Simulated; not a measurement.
# Ru_Si in SiO2 (P3_121), charge −1, part 2 of 2

Wanted: the geometry of Ru_Si at charge −1 in SiO2 (P3_121), and the states that it brings. We take a cell of 72 host atoms with 1 Si taken out and 1 Ru put in.

Plane-wave PAW DFT, r2SCAN; relaxation and single points of a defect supercell at fixed charge in a uniform background.

So far: Set-up; Relaxing the atoms, r2SCAN.

## (2) Relaxing the atoms, r2SCAN (continued)

Level of this step: plane-wave PAW DFT, r2SCAN; relaxation of all atoms of a defect supercell at fixed charge in a uniform background; PAW set soft_1.

Relaxation path:

| step | energy less that of the first step (eV) | largest force component (eV/Å) |
| --- | --- | --- |
| 1 | 0.0000 | 16.2374 |
| 2 | -10.0096 | 6.0280 |
| 3 | -13.0042 | 0.9637 |
| 4 | -13.6947 | 0.2343 |
| 5 | -13.7564 | 0.0818 |
| 6 | -13.7594 | 0.0213 |
| 7 | -13.7596 | 0.0051 |

The atoms that moved most (Å, from the sites as typed, ahead of the random displacement, the mean shift of all atoms taken out):

| atom | dx | dy | dz | length |
| --- | --- | --- | --- | --- |
| O14 | -0.114 | 0.537 | -0.042 | 0.551 |
| O9 | 0.522 | 0.168 | 0.042 | 0.550 |
| O16 | -0.194 | 0.021 | 0.382 | 0.429 |
| O4 | 0.115 | -0.157 | -0.381 | 0.428 |
| O40 | 0.301 | -0.070 | -0.180 | 0.357 |
| O34 | -0.211 | 0.226 | 0.179 | 0.357 |
| O35 | -0.190 | 0.088 | 0.136 | 0.250 |
| O42 | 0.170 | -0.121 | -0.136 | 0.249 |

The largest force component ends at 0.0051 eV/Å, within the tolerance of 0.02 eV/Å. The energy fell by 13.76 eV, counted from the randomly displaced start.

Neighbours of Ru10 at the end:

| atom | distance (Å) |
| --- | --- |
| O9 | 1.992 |
| O14 | 1.992 |
| O16 | 2.012 |
| O4 | 2.012 |
| Si12 | 3.185 |
| Si2 | 3.186 |
| Si30 | 3.211 |
| Si38 | 3.212 |

## (3) Levels and charges at this geometry

Defect states can disperse in a cell of this size, so the energy is taken again at a 2×2×2 shifted mesh, on the relaxed structure. This run also reports how far each state near the gap is spread, and the spin density at the nuclei.

The sampling is now a 2×2×2 shifted mesh.

Contents of qm1_M5.point/input.yaml:

```yaml
crystal:
  checkpoint: "../qm1_M5.relax.run"
  host: checkpoint
total_charge: -1
basis:
  ecutwfc: 500
  xc_grid: 2
hamiltonian:
  xc: r2scan
  pseudopotentials: { kind: paw, paw: { folder: soft_1 } }
kpoints:
  mp_grid: { grid: [2, 2, 2], shift: [0.5, 0.5, 0.5] }
magnetization:
  spin_polarized: true
  initial_magnetization: 5
  spin_locking: { lock_magnetization: hard }
scf:
  occupations: { method: fermi_dirac, width: 0.01 }
  max_iter: 80
output:
  forces: true
  eigenvalues: true
  charged_corrections:
    epsilon: [2.49, 2.49, 2.52]
    static_epsilon: [4.64, 4.64, 4.86]
    defect_position: [0.265514, 0.265514, 0.5]
  eigenstates: { localisation: true }
  populations: true
  efg: {}
checkpoint:
  read: "../qm1_M5.relax.run"
  write: "../qm1_M5.point.run"
  compress: false
  write_wavefunctions: false
  write_every: 100000
```

Command:

```console
$ dft run input.yaml --threads 4 --pin off --max-ram 15073MiB --backend cpu --events-out ev --progress --plain --runs-dir out
```

Numbers of over 12 decimals in the logs are rounded to 6 here.

Output:

```text
[...]
crystal.checkpoint: the structure is that of <dir>, a `relax` run, at its step 7: its result, under r2scan at a charge of -1 e; 72 atoms read, 1 with a starting moment; crystal.structure_sha256 for this input is
Ru: output.efg is read without spin–orbit coupling, which moves field gradients at and beside such atoms by some per cent and up to a factor of two; PAW files take it under magnetization.noncollinear and magnetization.spin_orbit
[...]
Crystal: 72 atoms, lattice volume = 908.797 Å³
Basis set: ecut = 500 eV, 23025 PW (Γ), exchange–correlation on 144×144×160 points (8 copies of the dense FFT grid, shifted against one another)
Bands: 273, of which v1, the nominal top of the filled ones, is band 199 counted from 1 (198 counted from 0)
Symmetry: 1 space group operations
[...]
k-points: 4 of 8 (time reversal used)
[...]
Stability of the state it starts from, as read at its close in the collinear treatment: not read, because the mixer in use, unlike msr1, does not test its closes by its own steps (another_mixer); its run was given moments
Starting moments: Σ|m| = 5 μB on 1 of 72 sites; this step starts from the density that it was given
[...]
SCF iter   5: F=-47959.430345 eV  HF=-47959.430345 eV  |F-HF|=1.28e-8  |Δ(HF+E_count)|=   5.03e-8  Δρ=1.26e-6 (↑1.26e-6 ↓1.25e-6)  dr2=5.10e-8  dr2_τ=5.79e-10  dr2_m=3.18e-10  M=5.000 μB ∫|m|=5.069 μB  ethr=2.52e-11  ⟨swp⟩=7.4  Hψ=7740  notcnv=0
SCF 1 converged in 5 iterations: F = -47959.430345 eV  dr2 = 5.10e-8
[...]
this state was not tested for a lower state beside it, because the mixer in use, unlike msr1, does not test its closes by its own steps (another_mixer; see scf.mixing.algorithm and scf.lower_state_search)
SCF converged after 5 iterations
Magnetization: 5.0000 μB (201.0000 up, 196.0000 down)
Absolute magnetization: 5.0689 μB (∫|ρ↑−ρ↓|, with the PAW one-centre terms)
[...]
Per-site moments (μB) at R_I (Å): [(2.0041061134571374e-5, 0.665158), (0.00472898, 0.652710), (1.7918984259404957e-5, 0.663976), [... 69 left out ...]
Free energy (F): -47959.430345 eV
[...]
Internal energy: -47959.430345 eV  (E = F + TS)
E sigma→0 (E₀):  -47959.430345 eV
Fermi energy:    5.864462 (↑ 7.064825, ↓ 4.799712) eV
[...]
--- Forces (eV/Å), atoms counted from 1 ---
  atom   1  Si     0.00080229    -0.00070729     0.00062354
  atom   2  Si    -0.00223931    -0.00188702    -0.00077471
  [... 1 atom left out ...]
  atom   4  O      0.00149987    -0.00135752     0.00352686
  [... 4 atoms left out ...]
  atom   9  O     -0.00085008    -0.00237545     0.00163674
  atom  10  Ru     0.00105617     0.00402161    -0.00176360
  [... 1 atom left out ...]
  atom  12  Si     0.00063532    -0.00451866    -0.00002497
  [... 1 atom left out ...]
  atom  14  O     -0.00221335    -0.00296300    -0.00182909
  [... 1 atom left out ...]
  atom  16  O     -0.00276504     0.00186060    -0.00339522
  [... 13 atoms left out ...]
  atom  30  Si    -0.00308302    -0.00134410     0.00538743
  [... 1 atom left out ...]
  atom  32  O     -0.00004627    -0.00260806     0.00035293
  [... 5 atoms left out ...]
  atom  38  Si     0.00159349    -0.00334267    -0.00420060
  [... 34 atoms left out ...]
  max |Σ_I F_I| component: 1.43e-3 eV/Å
--- PAW observables at the nuclei: V_zz in 10²¹ V/m², potentials from the cell's mean, atoms counted from 1 ---
  [... 2 lines on atoms farther from the defect left out ...]
  atom   2  Si V_zz =    -2.745733   η = 0.1178   by run symmetry: allowed
            electrostatic potential = -1354.974408 V   contact ρ = 12845.972038 e/Å³   contact ρ_s (e/Å³): all electrons +0.267558, valence +0.265874
  [... 2 lines on atoms farther from the defect left out ...]
  atom   4  O  V_zz =    +4.757997   η = 0.7216   by run symmetry: allowed
[...]
atom   9  O  V_zz =    +4.767326   η = 0.6622   by run symmetry: allowed
[...]
atom  10  Ru V_zz =    +3.532143   η = 0.4695   by run symmetry: allowed
[...]
atom  12  Si V_zz =    -2.744653   η = 0.1188   by run symmetry: allowed
[...]
atom  14  O  V_zz =    +4.760707   η = 0.6645   by run symmetry: allowed
[...]
atom  16  O  V_zz =    +4.754194   η = 0.7230   by run symmetry: allowed
[...]
atom  30  Si V_zz =    -2.413665   η = 0.4673   by run symmetry: allowed
[...]
atom  32  O  V_zz =    +8.814885   η = 0.2059   by run symmetry: allowed
[...]
atom  38  Si V_zz =    -2.414370   η = 0.4661   by run symmetry: allowed
[...]
F Makov-Payne    = n/a  (the rows are of the electrons' constant alone; dft place-levels tells what screens the charge)
[...]
--- Band table (eV; the first three rows and the last of 8) ---
[...]
[... further k-points left out ...]
--- Löwdin populations: 72 sites ---
  site symbol       q [e]    m [muB]
     0     Si      2.2037     0.0001
     1     Si      2.2557     0.0067
  [... 1 atom left out ...]
     3      O      6.8423     0.2612
  [... 4 atoms left out ...]
     8      O      6.8426     0.2661
     9     Ru     14.4129     3.7779
  [... 1 atom left out ...]
    11     Si      2.2557     0.0067
  [... 1 atom left out ...]
    13      O      6.8426     0.2661
  [... 1 atom left out ...]
    15      O      6.8423     0.2612
  [... 13 atoms left out ...]
    29     Si      2.2531     0.0072
  [... 1 atom left out ...]
    31      O      6.7981     0.0006
  [... 5 atoms left out ...]
    37     Si      2.2530     0.0073
  [... 34 atoms left out ...]
  spilling = 0.013305 (of n_electrons = 397.000000)
```

The job ended after 4.1 min (4 threads of Arm Neoverse V1, shared host; peak memory 6.3 GiB; 15 min of CPU time).

Under r2SCAN at a 2×2×2 shifted mesh the largest force component on this structure is 0.01 eV/Å.

States next to the filling edge at the first k-point, on the run's own zero (eigenstates.tsv). The participation number counts the atoms that a state is spread over, of 72; bands count from 0.

| spin | band | energy (eV) | occupation | participation | largest share on | share |
| --- | --- | --- | --- | --- | --- | --- |
| down | 190 | 2.177 | 1.00 | 23.3 | O4 | 0.10 |
| down | 191 | 2.263 | 1.00 | 11.5 | O9 | 0.18 |
| down | 192 | 2.361 | 1.00 | 10.5 | O16 | 0.20 |
| down | 193 | 2.531 | 1.00 | 8.1 | O14 | 0.24 |
| down | 194 | 2.614 | 1.00 | 7.3 | O9 | 0.26 |
| down | 195 | 2.876 | 1.00 | 5.3 | O4 | 0.29 |
| down | 196 | 6.721 | 0.00 | 1.7 | Ru10 | 0.75 |
| down | 197 | 6.838 | 0.00 | 1.8 | Ru10 | 0.74 |
| down | 198 | 7.640 | 0.00 | 2.0 | Ru10 | 0.70 |
| down | 199 | 7.793 | 0.00 | 2.1 | Ru10 | 0.68 |
| down | 200 | 7.961 | 0.00 | 2.1 | Ru10 | 0.68 |
| up | 195 | 2.496 | 1.00 | 6.8 | O4 | 0.25 |
| up | 196 | 3.559 | 1.00 | 3.8 | Ru10 | 0.46 |
| up | 197 | 3.822 | 1.00 | 4.2 | Ru10 | 0.43 |
| up | 198 | 4.600 | 1.00 | 3.1 | Ru10 | 0.54 |
| up | 199 | 4.928 | 1.00 | 3.4 | Ru10 | 0.50 |
| up | 200 | 5.006 | 1.00 | 3.2 | Ru10 | 0.53 |
| up | 201 | 9.542 | 0.00 | 61.0 | Ru10 | 0.04 |
| up | 202 | 10.177 | 0.00 | 43.6 | Ru10 | 0.07 |
| up | 203 | 10.369 | 0.00 | 56.6 | O49 | 0.03 |
| up | 204 | 10.497 | 0.00 | 60.7 | O5 | 0.03 |
| up | 205 | 10.945 | 0.00 | 54.4 | Ru10 | 0.04 |

Under r2SCAN at the first k-point of a 2×2×2 shifted mesh, the highest filled state is spin up, spread over 3 of 72 atoms, and the lowest empty one, 1.71 eV above it, is spin down, spread over 2 of 72 atoms.

Valence electrons by atom (Löwdin), nearest atoms first, with the excess over far atoms of the same element, which can also hold differences between inequivalent host sites (the log counts sites from 0):

| atom | distance from the centre (Å) | electrons | excess |
| --- | --- | --- | --- |
| Ru10 | 0.20 | 14.413 | - |
| O16 | 1.90 | 6.842 | 0.047 |
| O4 | 1.90 | 6.842 | 0.047 |
| O9 | 2.11 | 6.843 | 0.047 |
| O14 | 2.12 | 6.843 | 0.047 |
| Si12 | 3.08 | 2.256 | 0.050 |
| Si2 | 3.09 | 2.256 | 0.050 |
| Si38 | 3.27 | 2.253 | 0.047 |

The largest moments in the atoms' spheres: Ru10 2.83, O9 0.19, O14 0.19, O4 0.19, O16 0.19, O40 0.01 μB.

Isotropic hyperfine couplings from the contact spin densities (Fermi contact term with core polarisation, no dipolar part), the largest:

| atom | isotope | distance from the centre (Å) | contact spin density (e/Å³) | A (MHz) |
| --- | --- | --- | --- | --- |
| Ru10 | 101Ru | 0.20 | -13.1 | 89.7 |
| O4 | 17O | 1.90 | 1.25 | -22.5 |
| O9 | 17O | 2.11 | 1.25 | -22.4 |
| O16 | 17O | 1.90 | 1.25 | -22.4 |
| O14 | 17O | 2.12 | 1.25 | -22.4 |
| Si38 | 29Si | 3.27 | 0.271 | -7.2 |
| Si30 | 29Si | 3.28 | 0.271 | -7.1 |
| Si2 | 29Si | 3.09 | 0.268 | -7.0 |
| Si12 | 29Si | 3.08 | 0.267 | -7.0 |
| O44 | 17O | 4.30 | 0.0775 | -1.4 |

## (4) Results

| Property | Result |
| --- | --- |
| charge | −1 |
| total moment | 5.00 μB, locked in the input |
| energy over the lowest state of this charge, uncorrected | 0.20 eV |
| energy gained in the first finished relaxation of this state as set up | 13.76 eV, from the randomly displaced start |
| largest displacement from the ideal sites | 0.55 Å |
| neighbours of Ru10 | O 1.99, O 1.99, O 2.01, O 2.01, Si 3.19, Si 3.19, Si 3.21, Si 3.21 Å |
| move of Ru10 off its site | 0.20 Å |
| highest filled state at the first k-point | spin up, spread over 3 of 72 atoms |
| lowest empty state at the first k-point | 1.71 eV above it, spin down, spread over 2 of 72 atoms |
| largest moment in an atom's sphere | 2.83 μB on Ru10 |
| largest contact hyperfine coupling | 90 MHz (101Ru, Ru10) |

**Reading.** At charge −1 the cell relaxes by 13.76 eV from its start (a figure that depends in part on that start) in its first finished relaxation; after the last one (r2SCAN) atoms stand up to 0.55 Å from the ideal sites; at the first k-point the highest filled state is spread over 3 of 72 atoms and the lowest empty one lies 1.71 eV above it. Another run of this charge, with another spin or start, lies 0.20 eV lower under r2SCAN at a 2×2×2 shifted mesh, so this is not the ground state. The energy fell by 13.760 eV from the randomly displaced start; against the sites as typed, O14 ends farthest off, by 0.55 Å, once the mean shift is taken out. Limits: r2SCAN makes the gap too small and tends to spread out bound carriers; spin–orbit coupling, which can matter with heavy atoms, is left out.

[Logs are printed without paths, hosts, clocks, repeated set-up lines and the standing remarks that a program may print on its own settings, such as how far it seeks lower states.]

[Hosts, paths, dates, database ids (printed as entryN), source tags and the programs' standing remarks are cut or masked in the printed files.]

[A defect's name tells the site on which it was built; relaxed atoms can leave that site.]

[For some hosts the program warned that the k-mesh of the response run may be too coarse for force constants and the static dielectric constant; such warnings are not shown here.]
